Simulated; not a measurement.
**GdRu2: which magnetic order is lowest**

A self-consistent run ends on one state, which hangs on the start. Several orders of GdRu2 are therefore started and their energies compared.

Program: an electronic-structure code. Level of theory: PBEsol with U = 6 eV on Gd f; plane-wave spin-polarised DFT, collinear, default PAW files, self-consistent single point. Results are calculated unless marked as measured.

This is a report of a sequence of runs, with most program output left out.

## Step 1: The starting structure

The structure is trigonal, space group R-3m (No. 166). Conventional cell: a = 5.340 Å, b = 5.340 Å, c = 13.046 Å, α = 90.00°, β = 90.00°, γ = 120.00°. Nearest to Gd lie 12 Ru at 3.12 to 3.13 Å and 4 Gd at 3.26 to 3.27 Å. Nearest to Ru lie 6 Ru at 2.66 to 2.67 Å and 6 Gd at 3.13 Å. Ru has 6 Ru at 2.66 to 2.67 Å and 6 Gd at 3.12 to 3.13 Å nearest. Farther neighbours are not listed.

## Step 2: Order 1, typed as ferro ++

A self-consistent run from these starting moments shows which magnetic state they lead to.

All moments start parallel, the simplest order.

File input.yaml:

```yaml
crystal:
  lattice:
    - [2.6698166534, 1.5414193635, 4.3487462335]
    - [-2.6698166534, 1.5414193635, 4.3487462335]
    - [0.0, -3.082838727, 4.3487462335]
  atoms:
    - { symbol: Gd, position: [0.37505074, 0.37505074, 0.37505074], spin: 7.0 }
    - { symbol: Gd, position: [0.62500757, 0.62500757, 0.62500757], spin: 7.0 }
    - { symbol: Ru, position: [0.99999588, 0.99999588, 0.99999588] }
    - { symbol: Ru, position: [4.895e-05, 4.895e-05, 0.50000414] }
    - { symbol: Ru, position: [0.50000414, 4.895e-05, 4.895e-05] }
    - { symbol: Ru, position: [4.895e-05, 0.50000414, 4.895e-05] }
magnetization:
  spin_polarized: true
kpoints:
  mp_grid: { grid: [8, 8, 8] }
hamiltonian:
  xc: pbesol
  hubbard:
    sites: [{ species: Gd, l: f, u_eff: 6.0 }]
    projectors: ortho-atomic
scf:
  occupations: { method: fermi_dirac, width: 0.05 }
  lower_state_search: "off"
checkpoint:
  write: ground.run
  compress: false
  write_wavefunctions: false
  write_every: 100000
```

Run with:

```
$ dft run input.yaml --threads 8 --pin off --max-ram 15360MiB --backend cpu --events-out ev --progress --plain --runs-dir out
```

The job ended after 20 s (8 threads of Arm Neoverse V2, shared host; peak memory 1.2 GiB).

Site moment by atom:

```tsv
atom	site moment (μB)
Gd1	7.12
Gd2	7.12
Ru3	-0.25
Ru4	-0.25
Ru5	-0.25
Ru6	-0.25
```

The run ends ferromagnetic, with moments up to 7.12 μB.

## Step 3: Order 2, typed as antiferro +−

Now an order with opposed moments, at the same cutoff and smearing.

Edit input.yaml of step 2 so:

```diff
@@ -7,3 +7,3 @@
     - { symbol: Gd, position: [0.37505074, 0.37505074, 0.37505074], spin: 7.0 }
-    - { symbol: Gd, position: [0.62500757, 0.62500757, 0.62500757], spin: 7.0 }
+    - { symbol: Gd, position: [0.62500757, 0.62500757, 0.62500757], spin: -7.0 }
     - { symbol: Ru, position: [0.99999588, 0.99999588, 0.99999588] }
```

The job ended after 16 s (8 threads; peak memory 1.2 GiB).

Site moment by atom:

```tsv
atom	site moment (μB)
Gd1	7.08
Gd2	-7.08
Ru3	0.00
Ru4	0.00
Ru5	0.00
Ru6	0.00
```

The run ends antiferromagnetic, with moments up to 7.08 μB, 5.93 meV an atom above the first run in free energy.

## Step 4: Order 3, typed as antiferro q=(0,1/2,1/2) +−+−

Wavevectors q are in fractions of the reciprocal vectors of the first cell as typed.

The cell is doubled to 12 atoms to hold this order.

input.yaml, the sections that differ from step 3:

```yaml
crystal:
  lattice:
    - [2.6698166534, 1.5414193635, 4.3487462335]
    - [-5.3396333068, 3.082838727, 8.697492467]
    - [-2.6698166534, -1.5414193635, 8.697492467]
  atoms:
    - { symbol: Gd, position: [0.37505074, 0.0, 0.37505074], spin: 7.0 }
    - { symbol: Gd, position: [0.37505074, 0.5, 0.37505074], spin: -7.0 }
    - { symbol: Gd, position: [0.62500757, 0.0, 0.62500757], spin: 7.0 }
    - { symbol: Gd, position: [0.62500757, 0.5, 0.62500757], spin: -7.0 }
    - { symbol: Ru, position: [0.99999588, 0.0, 0.99999588] }
    - { symbol: Ru, position: [0.99999588, 0.5, 0.99999588] }
    - { symbol: Ru, position: [4.895e-05, 0.750022405, 0.50000414] }
    - { symbol: Ru, position: [4.895e-05, 0.250022405, 0.50000414] }
    - { symbol: Ru, position: [0.50000414, 0.0, 4.895e-05] }
    - { symbol: Ru, position: [0.50000414, 0.5, 4.895e-05] }
    - { symbol: Ru, position: [4.895e-05, 0.249977595, 4.895e-05] }
    - { symbol: Ru, position: [4.895e-05, 0.749977595, 4.895e-05] }
kpoints:
  mp_grid: { grid: [8, 4, 8] }
# magnetization, hamiltonian, scf, checkpoint: as in step 3
```

Wall time 51 s (8 threads); peak memory 4.1 GiB; 6.7 min of CPU time.

Site moment by atom:

```tsv
atom	site moment (μB)
Gd1	7.08
Gd2	-7.08
Gd3	7.08
Gd4	-7.08
Ru5	0.02
Ru6	-0.02
Ru7	0.00
Ru8	0.00
Ru9	0.02
Ru10	-0.02
Ru11	0.00
Ru12	0.00
```

The run ends antiferromagnetic, with moments up to 7.08 μB, 5.26 meV an atom above the first run in free energy.

## Step 5: Start 4: antiferro q=(0,0,1/2) +−+−

The cell is doubled to 12 atoms to hold this order.

This run holds the same structure in another cell (b 10.661 → 5.331 Å, c 9.228 → 10.661 Å, α 30.1 → 60.1°, β 54.8 → 60.1°).

input.yaml, the sections that differ from step 4:

```yaml
crystal:
  lattice:
    - [2.6698166534, 1.5414193635, 4.3487462335]
    - [-2.6698166534, 1.5414193635, 4.3487462335]
    - [0.0, -6.165677454, 8.697492467]
  atoms:
    - { symbol: Gd, position: [0.37505074, 0.37505074, 0.18752537], spin: 7.0 }
    - { symbol: Gd, position: [0.37505074, 0.37505074, 0.68752537], spin: -7.0 }
    - { symbol: Gd, position: [0.62500757, 0.62500757, 0.312503785], spin: 7.0 }
    - { symbol: Gd, position: [0.62500757, 0.62500757, 0.812503785], spin: -7.0 }
    - { symbol: Ru, position: [0.99999588, 0.99999588, 0.49999794] }
    - { symbol: Ru, position: [0.99999588, 0.99999588, 0.99999794] }
    - { symbol: Ru, position: [4.895e-05, 4.895e-05, 0.25000207] }
    - { symbol: Ru, position: [4.895e-05, 4.895e-05, 0.75000207] }
    - { symbol: Ru, position: [0.50000414, 4.895e-05, 2.4475e-05] }
    - { symbol: Ru, position: [0.50000414, 4.895e-05, 0.500024475] }
    - { symbol: Ru, position: [4.895e-05, 0.50000414, 2.4475e-05] }
    - { symbol: Ru, position: [4.895e-05, 0.50000414, 0.500024475] }
kpoints:
  mp_grid: { grid: [8, 8, 4] }
# magnetization, hamiltonian, scf, checkpoint: as in step 4
```

The job ended after 43 s (8 threads; peak memory 3.8 GiB; 5.6 min of CPU time).

The run ends antiferromagnetic, with moments up to 7.08 μB, 4.97 meV an atom above the first run in free energy.

## Step 6: Start 5: antiferro q=(1/2,1/2,1/2) +−−+

This order needs a doubled cell of 12 atoms.

This run holds the same structure in another cell (a 5.331 → 10.661 Å, b 5.331 → 9.228 Å, c 10.661 → 9.228 Å, α 60.1 → 33.6°, β 60.1 → 30.1°, γ 60.1 → 30.1°).

input.yaml, the sections that differ from step 5:

```yaml
crystal:
  lattice:
    - [5.3396333068, 3.082838727, 8.697492467]
    - [0.0, 3.082838727, 8.697492467]
    - [2.6698166534, -1.5414193635, 8.697492467]
  atoms:
    - { symbol: Gd, position: [0.81247463, 0.37505074, 0.37505074], spin: 7.0 }
    - { symbol: Gd, position: [0.31247463, 0.37505074, 0.37505074], spin: -7.0 }
    - { symbol: Gd, position: [0.687496215, 0.62500757, 0.62500757], spin: -7.0 }
    - { symbol: Gd, position: [0.187496215, 0.62500757, 0.62500757], spin: 7.0 }
    - { symbol: Ru, position: [0.50000206, 0.99999588, 0.99999588] }
    - { symbol: Ru, position: [2.06e-06, 0.99999588, 0.99999588] }
    - { symbol: Ru, position: [0.74999793, 4.895e-05, 0.50000414] }
    - { symbol: Ru, position: [0.24999793, 4.895e-05, 0.50000414] }
    - { symbol: Ru, position: [0.24995312, 4.895e-05, 4.895e-05] }
    - { symbol: Ru, position: [0.74995312, 4.895e-05, 4.895e-05] }
    - { symbol: Ru, position: [0.74999793, 0.50000414, 4.895e-05] }
    - { symbol: Ru, position: [0.24999793, 0.50000414, 4.895e-05] }
kpoints:
  mp_grid: { grid: [4, 8, 8] }
# magnetization, hamiltonian, scf, checkpoint: as in step 5
```

Wall time 18 s (8 threads); peak memory 2.5 GiB; 2.4 min of CPU time.

The run ends antiferromagnetic, with moments up to 7.08 μB, 4.98 meV an atom above the first run in free energy.

## Step 7: Order 6, typed as antiferro q=(0,0,1/2) +−−+

This order needs a doubled cell of 12 atoms.

input.yaml, the sections that differ from step 6:

```yaml
crystal:
  lattice:
    - [2.6698166534, 1.5414193635, 4.3487462335]
    - [-2.6698166534, 1.5414193635, 4.3487462335]
    - [0.0, -6.165677454, 8.697492467]
  atoms:
    - { symbol: Gd, position: [0.37505074, 0.37505074, 0.18752537], spin: 7.0 }
    - { symbol: Gd, position: [0.37505074, 0.37505074, 0.68752537], spin: -7.0 }
    - { symbol: Gd, position: [0.62500757, 0.62500757, 0.312503785], spin: -7.0 }
    - { symbol: Gd, position: [0.62500757, 0.62500757, 0.812503785], spin: 7.0 }
    - { symbol: Ru, position: [0.99999588, 0.99999588, 0.49999794] }
    - { symbol: Ru, position: [0.99999588, 0.99999588, 0.99999794] }
    - { symbol: Ru, position: [4.895e-05, 4.895e-05, 0.25000207] }
    - { symbol: Ru, position: [4.895e-05, 4.895e-05, 0.75000207] }
    - { symbol: Ru, position: [0.50000414, 4.895e-05, 2.4475e-05] }
    - { symbol: Ru, position: [0.50000414, 4.895e-05, 0.500024475] }
    - { symbol: Ru, position: [4.895e-05, 0.50000414, 2.4475e-05] }
    - { symbol: Ru, position: [4.895e-05, 0.50000414, 0.500024475] }
kpoints:
  mp_grid: { grid: [8, 8, 4] }
# magnetization, hamiltonian, scf, checkpoint: as in step 6
```

Wall time 48 s (8 threads); peak memory 3.8 GiB; 6.3 min of CPU time.

The run ends antiferromagnetic, with moments up to 7.08 μB, 4.89 meV an atom above the first run in free energy.

## Step 8: The states side by side

Lowest of the starts tried; no proof of the ground state. Ranking, by row:

```tsv
typed order	final state	order kept	energy over the lowest (meV an atom)	energy (meV a magnetic atom)	largest moment (μB)	net moment (μB a cell)	atoms
ferro ++	ferromagnetic	yes	0	0	7.115	13.5	6
antiferro q=(0,0,1/2) +--+	antiferromagnetic	yes	4.887	14.66	7.08	0	12
antiferro q=(0,0,1/2) +-+-	antiferromagnetic	yes	4.967	14.9	7.084	0	12
antiferro q=(1/2,1/2,1/2) +--+	antiferromagnetic	yes	4.976	14.93	7.084	0	12
antiferro q=(0,1/2,1/2) +-+-	antiferromagnetic	yes	5.258	15.77	7.08	0	12
antiferro +-	antiferromagnetic	yes	5.932	17.8	7.076	0	6
```

## Step 9: Do the couplings give these energies?

Couplings from a run on the lowest state (constrained moments), the nearest shells, then any above a tenth of the largest J:

```tsv
pair	distance (Å)	mean J (meV)	range within the shell (meV)
Gd–Gd	3.26	1.10	0
Gd–Gd	3.27	1.08	0
Gd–Gd	5.33	0.352	0
Gd–Gd	5.34	0.351	0
Gd–Gd	6.25	0.322	0
Gd–Gd	6.26	0.322	0
Gd–Gd	7.55	0.0563	0
Gd–Gd	8.21	0.0134	0
```

With E = −Σ J e·e over ordered pairs, summed pair by pair out to 11.17 Å, the orders cost (meV a magnetic atom):

```tsv
typed order	self-consistent	from the couplings
ferro ++	0.0	0.0
antiferro q=(0,0,1/2) +--+	14.7	14.4
antiferro q=(0,0,1/2) +-+-	14.9	13.7
antiferro q=(1/2,1/2,1/2) +--+	14.9	13.7
antiferro q=(0,1/2,1/2) +-+-	15.8	14.8
antiferro +-	17.8	17.6
```

## Step 10: Summary of results

```
lowest state found                : ferromagnetic (typed ferro ++)
largest site moment in that state : 7.12 μB
net moment a cell in that state   : 13.5 μB
next state                        : antiferromagnetic, 14.7 meV a magnetic atom higher
```

Of the runs that finished, the ferromagnetic state from the start «ferro ++» lies lowest, with moments up to 7.12 μB, 15 meV a magnetic atom below the next, an antiferromagnetic state. The moments on Gd change by no more than 1 % between the orders, so they keep their size. The couplings rank the orders otherwise than the self-consistent runs; why was not tested.

**Limits.** Only free energies at a smearing of 0.05 eV are compared; with states at the Fermi level the differences shift at zero width. Only 6 distinct end states were reached, which is no proof of the ground state: further patterns and wavevectors are not in the ranking. The cell is a computed entry of a database, at its computed volume; whether it is the phase that this substance takes at low temperature was not checked, so the results belong to this structure alone. The program's own search for lower states was off in the run that this rests on. The 4f shell is half filled, so it carries no orbital moment to first order.

[Logs and program files are shortened in this print: banners, set-up blocks, solver, clock and traceback lines can be left out without a mark of their own.]

[Logs are printed without paths, hosts, clocks, repeated set-up lines and the standing remarks that a program may print on its own settings, such as how far it seeks lower states.]

[Hosts, paths, dates, database ids (printed as entryN), source tags and the programs' standing remarks are cut or masked in the printed files.]

[Where a cell is said to come from a database of computed structures, the database is the Materials Project.]
